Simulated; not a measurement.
# Angle-resolved view of the (111) face of fcc Al (6-atom slab), part 3 of 3

Wanted: the bands by layer, the work function or ionisation potential, and valence spectra of the (111) face of fcc Al (6-atom slab).

Measurements to set the runs against:
- Work function, clean Al(111): 4.24 eV (quoted literature experimental value). Quoted in “Microstructure, Corrosion and Mechanical Properties of TiC Particles/Al-5Mg Composite Fillers for Tungsten Arc Welding of 5083 Aluminum Alloy”, 2019, pmc:6766326.

DFT, PBEsol, plane-wave PAW, scalar-relativistic; PAW set soft_1.

So far, work function, upper face (eV): step 2 (relaxation) 4.21; step 3 (bands by layer) 4.14.

**4. Z+1 stand-in on atom 1**

System of this step: Al23Si. The cell holds 24 atoms: 1 Si and 23 Al. Cell: a = 5.727 Å, b = 5.727 Å, c = 27.690 Å, α = 90.0°, β = 90.0°, γ = 60.0°. It derives from Al. Regions: L1, 4 atoms (1 Si and 3 Al); L2, 4 atoms (4 Al); L3, 4 atoms (4 Al); mid, 4 atoms (4 Al); rest, 8 atoms (8 Al). Vacuum lies along c.

An atom with a screened core hole acts much like the next element, so total energies with that element on different sites give core-level shifts. The cell is repeated 2×2×1 to part the stand-in from its images.

input.yaml

```yaml
crystal:
  lattice:
    - [5.7270133843, 0.0, 0.0]
    - [2.8635066922, 4.9597390787, 0.0]
    - [0.0, 0.0, 27.6902171181]
  atoms:
    - { symbol: Si, position: [0.0, 0.0, 0.7089046576] }
    - { symbol: Al, position: [0.0, 0.5, 0.7089046576] }
    - { symbol: Al, position: [0.5, 0.0, 0.7089046576] }
    - { symbol: Al, position: [0.5, 0.5, 0.7089046576] }
    - { symbol: Al, position: [0.1666666667, 0.1666666667, 0.6247422607] }
    - { symbol: Al, position: [0.1666666667, 0.6666666667, 0.6247422607] }
    - { symbol: Al, position: [0.6666666667, 0.1666666667, 0.6247422607] }
    - { symbol: Al, position: [0.6666666667, 0.6666666667, 0.6247422607] }
    - { symbol: Al, position: [0.3333333333, 0.3333333333, 0.54221786] }
    - { symbol: Al, position: [0.3333333333, 0.8333333333, 0.54221786] }
    - { symbol: Al, position: [0.8333333333, 0.3333333333, 0.54221786] }
    - { symbol: Al, position: [0.8333333333, 0.8333333333, 0.54221786] }
    - { symbol: Al, position: [0.0, 0.0, 0.45778214] }
    - { symbol: Al, position: [0.0, 0.5, 0.45778214] }
    - { symbol: Al, position: [0.5, 0.0, 0.45778214] }
    - { symbol: Al, position: [0.5, 0.5, 0.45778214] }
    - { symbol: Al, position: [0.1666666667, 0.1666666667, 0.3752577393] }
    - { symbol: Al, position: [0.1666666667, 0.6666666667, 0.3752577393] }
    - { symbol: Al, position: [0.6666666667, 0.1666666667, 0.3752577393] }
    - { symbol: Al, position: [0.6666666667, 0.6666666667, 0.3752577393] }
    - { symbol: Al, position: [0.3333333333, 0.3333333333, 0.2910953424] }
    - { symbol: Al, position: [0.3333333333, 0.8333333333, 0.2910953424] }
    - { symbol: Al, position: [0.8333333333, 0.3333333333, 0.2910953424] }
    - { symbol: Al, position: [0.8333333333, 0.8333333333, 0.2910953424] }
kpoints:
  mp_grid: { grid: [12, 12, 1] }
scf:
  occupations: { method: fermi_dirac, width: 0.05 }
  n_extra_bands: 10
hamiltonian:
  xc: pbesol
  pseudopotentials: { kind: paw, paw: { folder: soft_1 }, xc_functional: pbe }
output:
  forces: true
  write_potential: true
  volumetric_format: []
efield:
  axis: 3
  dipole_correction: true
```

Run with:

```
dft run input.yaml --threads 8 --pin off --max-ram 22528MiB --backend cpu --events-out ev --progress --plain --runs-dir out
```

Numbers of over 12 decimals in the logs are rounded to 6 here.

Log:

```text
[...]
Crystal: 24 atoms, lattice volume = 786.527 Å³
Basis set: ecut = 420 eV, 15477 PW (Γ), exchange–correlation on 80×80×384 points (8 copies of the dense FFT grid, shifted against one another)
Bands: 47, of which v1, the nominal top of the filled ones, is band 37 counted from 1 (36 counted from 0)
Symmetry: 6 space group operations
[...]
k-points: 19 of 144 (time reversal used)
[...]
SCF iter   1: F=—  HF=-12685.753336 eV  |F-HF|=—  |Δ(HF+E_count)|=         —  Δρ=1.95e-2  dr2=3.54e1  ethr=3.10e-3  p=-0.000 e·Å  D=-3.61e-9 V/Å  ΔV_dip=0.00 eV  dr2_dipole=1.90e-1  V_vac-E_F(+/−)=6.78/6.78 eV  ⟨swp⟩=9.9  Hψ=5623  notcnv=0  defer=1
efield: sawtooth ramp at fractional position 0.9500 (placed from the atoms, in the widest stretch of the axis that holds none; the zero of the levels goes with the place), width 0.1000; the density the first Hamiltonian is built on has a dipole p = -0.000 e·Å; the dipole correction subtracts the counter field D = -3.61e-9 V/Å, which shifts the + side's vacuum level by +0.00 eV against the − side's; the planar-averaged density in the ramp window peaks in size at 5.1e-8 e/Å³
[...]
SCF iter   2: F=—  HF=-12682.684559 eV  |F-HF|=—  |Δ(HF+E_count)|=    3.07e0  Δρ=8.23e-3  dr2=4.10e0  ethr=3.10e-3  p=0.012 e·Å  D=2.67e-3 V/Å  ΔV_dip=-0.07 eV  dr2_dipole=7.33e-2  V_vac-E_F(+/−)=3.67/3.74 eV  ⟨swp⟩=4.3  Hψ=2816  notcnv=0  defer=6
[...]
SCF iter   8: F=-12682.364493 eV  HF=-12682.364493 eV  |F-HF|=4.41e-8  |Δ(HF+E_count)|=   6.69e-7  Δρ=1.44e-6  dr2=3.93e-8  ethr=1.37e-10  p=-0.010 e·Å  D=-2.27e-3 V/Å  ΔV_dip=0.06 eV  dr2_dipole=3.64e-11  V_vac-E_F(+/−)=4.17/4.11 eV  ⟨swp⟩=19.2  Hψ=9764  notcnv=0
SCF 1 converged in 8 iterations: F = -12682.364493 eV  dr2 = 3.93e-8
[...]
SCF converged after 8 iterations
Free energy (F): -12682.364493 eV
[...]
Internal energy: -12682.275114 eV  (E = F + TS)
E sigma→0 (E₀):  -12682.319803 eV
Entropy (-TS):   -0.089379 eV (-3.724 meV/atom)
Fermi energy:    1.969821 eV
Dipole field:    D = -0.002276 V/Å  (p = -0.009895 e·Å, saw-weighted, corrected)
Work function:   Φ+ = 4.1749 eV   Φ− = 4.1118 eV
Levels:          The Fermi level and band energies are counted from a zero that moves with the ramp; work functions are not
[...]
--- Forces (eV/Å), atoms counted from 1 ---
  atom   1  Si    -0.00000000    -0.00000000    -0.50094898
  atom   2  Al    -0.01460632     0.00843296    -0.00833738
  atom   3  Al    -0.00000000    -0.01686592    -0.00833738
  atom   4  Al     0.01460632     0.00843296    -0.00833738
  atom   5  Al    -0.07870755    -0.04544182     0.22862131
  atom   6  Al     0.00000000     0.09088365     0.22862131
  atom   7  Al     0.07870755    -0.04544182     0.22862131
  atom   8  Al    -0.00000000    -0.00000000     0.01612473
  atom   9  Al    -0.00000000    -0.00000000    -0.14047150
  atom  10  Al    -0.01774488     0.01024501    -0.08055803
  atom  11  Al    -0.00000000    -0.02049003    -0.08055803
  atom  12  Al     0.01774488     0.01024501    -0.08055803
  atom  13  Al     0.00000000     0.00000000     0.05448636
  atom  14  Al    -0.00595106     0.00343585     0.10958602
  atom  15  Al    -0.00000000    -0.00687169     0.10958602
  atom  16  Al     0.00595106     0.00343585     0.10958602
  atom  17  Al    -0.01164383    -0.00672257    -0.05442120
  atom  18  Al     0.00000000     0.01344514    -0.05442120
  atom  19  Al     0.01164383    -0.00672257    -0.05442120
  atom  20  Al     0.00000000     0.00000000    -0.05750313
  atom  21  Al     0.00000000     0.00000000     0.02534327
  atom  22  Al    -0.01297535     0.00749132     0.00608498
  atom  23  Al    -0.00000000    -0.01498265     0.00608498
  atom  24  Al     0.01297535     0.00749132     0.00608498
  max |Σ_I F_I| component: 4.21e-5 eV/Å
--- Band table (eV; the first three rows and the last of 19) ---
  k-point 0: bands = [... 33 lower, 0.5797, 0.5797, 0.8237, 0.8472, 0.8472, 2.0138, 2.3491, 2.3491, ... 6 higher]
  k-point 1: bands = [... 33 lower, 0.3763, 0.3829, 1.0949, 1.2045, 1.4569, 1.6355, 1.8866, 1.9680, ... 6 higher]
  k-point 2: bands = [... 33 lower, 0.5001, 0.7775, 1.2704, 1.4963, 1.6343, 1.7517, 1.7612, 2.1514, ... 6 higher]
  k-point 18: bands = [... 33 lower, 1.9653, 2.1975, 2.1985, 2.2862, 2.7135, 2.9626, 3.7560, 3.7895, ... 6 higher]
```

It took 14 s on 8 threads of Arm Neoverse V1, shared host; peak memory 2 GiB.

This step gave:

| Property | Result |
| --- | --- |
| free energy | -12682.3645 eV |
| energy at zero smearing | -12682.3198 eV |
| smearing term TS | 0.08938 eV |
| Fermi energy | 1.970 eV |
| symmetry operations | 6 |

**5. Z+1 stand-in on atom 5**

System of this step: Al23Si. The cell holds 24 atoms: 23 Al and 1 Si. Cell: a = 5.727 Å, b = 5.727 Å, c = 27.690 Å, α = 90.0°, β = 90.0°, γ = 60.0°. It derives from Al. Regions: L1, 4 atoms (4 Al); L2, 4 atoms (1 Si and 3 Al); L3, 4 atoms (4 Al); mid, 4 atoms (4 Al); rest, 8 atoms (8 Al). Vacuum lies along c.

The same swap on atom 5.

Edit input.yaml of step 4 so:

```diff
@@ -6,3 +6,3 @@
   atoms:
-    - { symbol: Si, position: [0.0, 0.0, 0.7089046576] }
+    - { symbol: Al, position: [0.0, 0.0, 0.7089046576] }
     - { symbol: Al, position: [0.0, 0.5, 0.7089046576] }
@@ -10,3 +10,3 @@
     - { symbol: Al, position: [0.5, 0.5, 0.7089046576] }
-    - { symbol: Al, position: [0.1666666667, 0.1666666667, 0.6247422607] }
+    - { symbol: Si, position: [0.1666666667, 0.1666666667, 0.6247422607] }
     - { symbol: Al, position: [0.1666666667, 0.6666666667, 0.6247422607] }
```

Log:

```text
[...]
Crystal: 24 atoms, lattice volume = 786.527 Å³
Basis set: ecut = 420 eV, 15477 PW (Γ), exchange–correlation on 80×80×384 points (8 copies of the dense FFT grid, shifted against one another)
Bands: 47, of which v1, the nominal top of the filled ones, is band 37 counted from 1 (36 counted from 0)
Symmetry: 6 space group operations
[...]
k-point 0: bands = [... 33 lower, 0.5423, 0.5891, 0.6320, 0.9069, 0.9069, 2.0853, 2.3119, 2.3119, ... 6 higher]
  k-point 1: bands = [... 33 lower, 0.3758, 0.4520, 1.0740, 1.2374, 1.4742, 1.6437, 1.9121, 1.9704, ... 6 higher]
  k-point 2: bands = [... 33 lower, 0.5588, 0.7835, 1.3799, 1.5327, 1.6263, 1.7131, 1.8034, 2.1844, ... 6 higher]
  k-point 18: bands = [... 33 lower, 2.0148, 2.1654, 2.2044, 2.6773, 2.7122, 2.7354, 3.6371, 3.7012, ... 6 higher]
[key lines of the parts left out:]
SCF converged after 8 iterations
Free energy (F): -12682.373756 eV
Fermi energy:    1.978960 eV
Dipole field:    D = 0.000242 V/Å  (p = 0.001052 e·Å, saw-weighted, corrected)
Work function:   Φ+ = 4.1133 eV   Φ− = 4.1199 eV
```

Run time: 14 s. Hardware: 8 threads; peak memory 2 GiB.

This step gave:

* free energy: -12682.3738 eV
* energy at zero smearing: -12682.3308 eV
* smearing term TS: 0.08592 eV
* Fermi energy: 1.979 eV

**6. Z+1 stand-in on atom 9**

System of this step: Al23Si. The cell holds 24 atoms: 23 Al and 1 Si. Cell: a = 5.727 Å, b = 5.727 Å, c = 27.690 Å, α = 90.0°, β = 90.0°, γ = 60.0°. It derives from Al. Regions: L1, 4 atoms (4 Al); L2, 4 atoms (4 Al); L3, 4 atoms (1 Si and 3 Al); mid, 4 atoms (4 Al); rest, 8 atoms (8 Al). Vacuum lies along c.

The same swap on atom 9.

Edit input.yaml of step 5 so:

```diff
@@ -10,3 +10,3 @@
     - { symbol: Al, position: [0.5, 0.5, 0.7089046576] }
-    - { symbol: Si, position: [0.1666666667, 0.1666666667, 0.6247422607] }
+    - { symbol: Al, position: [0.1666666667, 0.1666666667, 0.6247422607] }
     - { symbol: Al, position: [0.1666666667, 0.6666666667, 0.6247422607] }
@@ -14,3 +14,3 @@
     - { symbol: Al, position: [0.6666666667, 0.6666666667, 0.6247422607] }
-    - { symbol: Al, position: [0.3333333333, 0.3333333333, 0.54221786] }
+    - { symbol: Si, position: [0.3333333333, 0.3333333333, 0.54221786] }
     - { symbol: Al, position: [0.3333333333, 0.8333333333, 0.54221786] }
```

Log:

```text
[...]
Crystal: 24 atoms, lattice volume = 786.527 Å³
Basis set: ecut = 420 eV, 15477 PW (Γ), exchange–correlation on 80×80×384 points (8 copies of the dense FFT grid, shifted against one another)
Bands: 47, of which v1, the nominal top of the filled ones, is band 37 counted from 1 (36 counted from 0)
Symmetry: 6 space group operations
[...]
k-point 0: bands = [... 33 lower, 0.6321, 0.6321, 0.8596, 0.8922, 0.8922, 2.0537, 2.3373, 2.3373, ... 6 higher]
  k-point 1: bands = [... 33 lower, 0.4030, 0.4555, 1.1861, 1.2595, 1.4563, 1.6734, 1.9016, 1.9700, ... 6 higher]
  k-point 2: bands = [... 33 lower, 0.5636, 0.8056, 1.3112, 1.5772, 1.6342, 1.7259, 1.8266, 2.1861, ... 6 higher]
  k-point 18: bands = [... 33 lower, 2.0500, 2.1421, 2.1641, 2.6230, 2.7552, 3.0133, 3.6198, 3.7787, ... 6 higher]
[key lines of the parts left out:]
SCF converged after 8 iterations
Free energy (F): -12682.362148 eV
Fermi energy:    1.979102 eV
Dipole field:    D = 0.000416 V/Å  (p = 0.001807 e·Å, saw-weighted, corrected)
Work function:   Φ+ = 4.1120 eV   Φ− = 4.1235 eV
```

Elapsed: 14 s, on 8 threads; peak memory 2 GiB; 1.8 min of CPU time.

This step gave:

| Quantity | Value |
| --- | --- |
| free energy | -12682.3621 eV |
| energy at zero smearing | -12682.3218 eV |
| smearing term TS | 0.08061 eV |

**7. Z+1 stand-in on atom 13**

System of this step: Al23Si. The cell holds 24 atoms: 23 Al and 1 Si. Its edges and angles: a = 5.727 Å, b = 5.727 Å, c = 27.690 Å, α = 90.0°, β = 90.0°, γ = 60.0°. It derives from Al. Regions: L1, 4 atoms (4 Al); L2, 4 atoms (4 Al); L3, 4 atoms (4 Al); mid, 4 atoms (1 Si and 3 Al); rest, 8 atoms (8 Al). Vacuum lies along c.

The same swap on atom 13.

Edit input.yaml of step 6 so:

```diff
@@ -14,3 +14,3 @@
     - { symbol: Al, position: [0.6666666667, 0.6666666667, 0.6247422607] }
-    - { symbol: Si, position: [0.3333333333, 0.3333333333, 0.54221786] }
+    - { symbol: Al, position: [0.3333333333, 0.3333333333, 0.54221786] }
     - { symbol: Al, position: [0.3333333333, 0.8333333333, 0.54221786] }
@@ -18,3 +18,3 @@
     - { symbol: Al, position: [0.8333333333, 0.8333333333, 0.54221786] }
-    - { symbol: Al, position: [0.0, 0.0, 0.45778214] }
+    - { symbol: Si, position: [0.0, 0.0, 0.45778214] }
     - { symbol: Al, position: [0.0, 0.5, 0.45778214] }
```

Log:

```text
[...]
Crystal: 24 atoms, lattice volume = 786.527 Å³
Basis set: ecut = 420 eV, 15477 PW (Γ), exchange–correlation on 80×80×384 points (8 copies of the dense FFT grid, shifted against one another)
Bands: 47, of which v1, the nominal top of the filled ones, is band 37 counted from 1 (36 counted from 0)
Symmetry: 6 space group operations
[...]
k-point 0: bands = [... 33 lower, 0.6321, 0.6321, 0.8596, 0.8922, 0.8922, 2.0537, 2.3373, 2.3373, ... 6 higher]
  k-point 1: bands = [... 33 lower, 0.4030, 0.4555, 1.1861, 1.2595, 1.4563, 1.6734, 1.9016, 1.9700, ... 6 higher]
  k-point 2: bands = [... 33 lower, 0.5636, 0.8056, 1.3112, 1.5772, 1.6342, 1.7259, 1.8266, 2.1861, ... 6 higher]
  k-point 18: bands = [... 33 lower, 2.0500, 2.1421, 2.1641, 2.6230, 2.7552, 3.0134, 3.6198, 3.7787, ... 6 higher]
[key lines of the parts left out:]
SCF converged after 8 iterations
Free energy (F): -12682.362148 eV
Fermi energy:    1.979111 eV
Dipole field:    D = -0.000422 V/Å  (p = -0.001836 e·Å, saw-weighted, corrected)
Work function:   Φ+ = 4.1238 eV   Φ− = 4.1121 eV
```

Wall time 14 s (8 threads); peak memory 2 GiB; 1.8 min of CPU time.

**8. Shifts from the Z+1 runs**

An atom with a screened core hole acts like the next element, so the difference of two such total energies is the shift between the two sites; positive is more bound. Shifts count from the last listed atom of each element.

| atom | region | replaced by | shell meant | free energy (eV) | shift (eV) |
| --- | --- | --- | --- | --- | --- |
| Al1 | layer 1 | Si | 2p | -12682.364 | -0.00 |
| Al5 | layer 2 | Si | 2p | -12682.374 | -0.01 |
| Al9 | layer 3 | Si | 2p | -12682.362 | +0.00 |
| Al13 | middle | Si | 2p | -12682.362 | +0.00 |

The stand-in's nearest image is 5.7 Å away. The method gives no absolute levels and the same shift for every shell of an atom. Sites with equal energies can be equivalent by symmetry.

**9. Summary of results**

| Property | Result |
| --- | --- |
| work function | 4.14 eV |
| Al core shifts among the listed atoms, from the last listed one | -0.01 to +0.00 eV |

What this shows: The Fermi level of the (111) face of fcc Al (6-atom slab) lies 4.14 eV below the vacuum. No level with weight over 0.3 between −3.0 and 2.1 eV at the labelled points has over 36 % of its weight in the top region and under 6 % in the middle, the test used here for a surface state; levels near these limits can still be surface states of a thicker slab. Core shifts by the Z+1 route: Al -0.01 to +0.00 eV. At 21.2 eV the valence spectrum has its highest listed peaks within 10.8 eV at 0.1 eV (Al 3s), 0.6 eV (Al 3s), 1.1 eV (Al 3s), 3.0 eV (Al 3s) and 5.0 eV (Al 3s). At 1486.7 eV the valence spectrum has its highest listed peaks within 12.4 eV at 0.1 eV (Al 3s), 0.6 eV (Al 3s), 1.1 eV (Al 3s), 4.0 eV (Al 3s) and 5.0 eV (Al 3s). The shell named is the one with most of the intensity, cross sections included, not always the one with most states there. In the main run, from 1486.7 eV towards hard X-rays the Al 3s share grows by 10 points, as its cross section falls more slowly with photon energy than those of the shells it gains on. Against experiment, the work function is 4.14 eV here and 4.24 eV measured (quoted in “Microstructure, Corrosion and Mechanical Properties of TiC Particles/Al-5Mg Composite Fillers for Tungsten Arc Welding of 5083 Aluminum Alloy”, 2019, pmc:6766326), 0.10 eV lower in the calculation. Small or evenly spaced maxima in the DOS and spectra can be ripples of the k-mesh or the slab's few quantum-well levels. The slab's own atoms span 11.6 Å, so bulk bands appear as a few quantum-well levels, and states of the two faces can mix.

[Logs are printed without paths, hosts, clocks, repeated set-up lines and the standing remarks that a program may print on its own settings, such as how far it seeks lower states.]

[Hosts, paths, dates, database ids (printed as entryN), source tags and the programs' standing remarks are cut or masked in the printed files.]

[Maps of the electrostatic potential energy from the program leave out the sawtooth potential of an applied field or a dipole correction, so their vacuum need not be flat; work functions include it.]
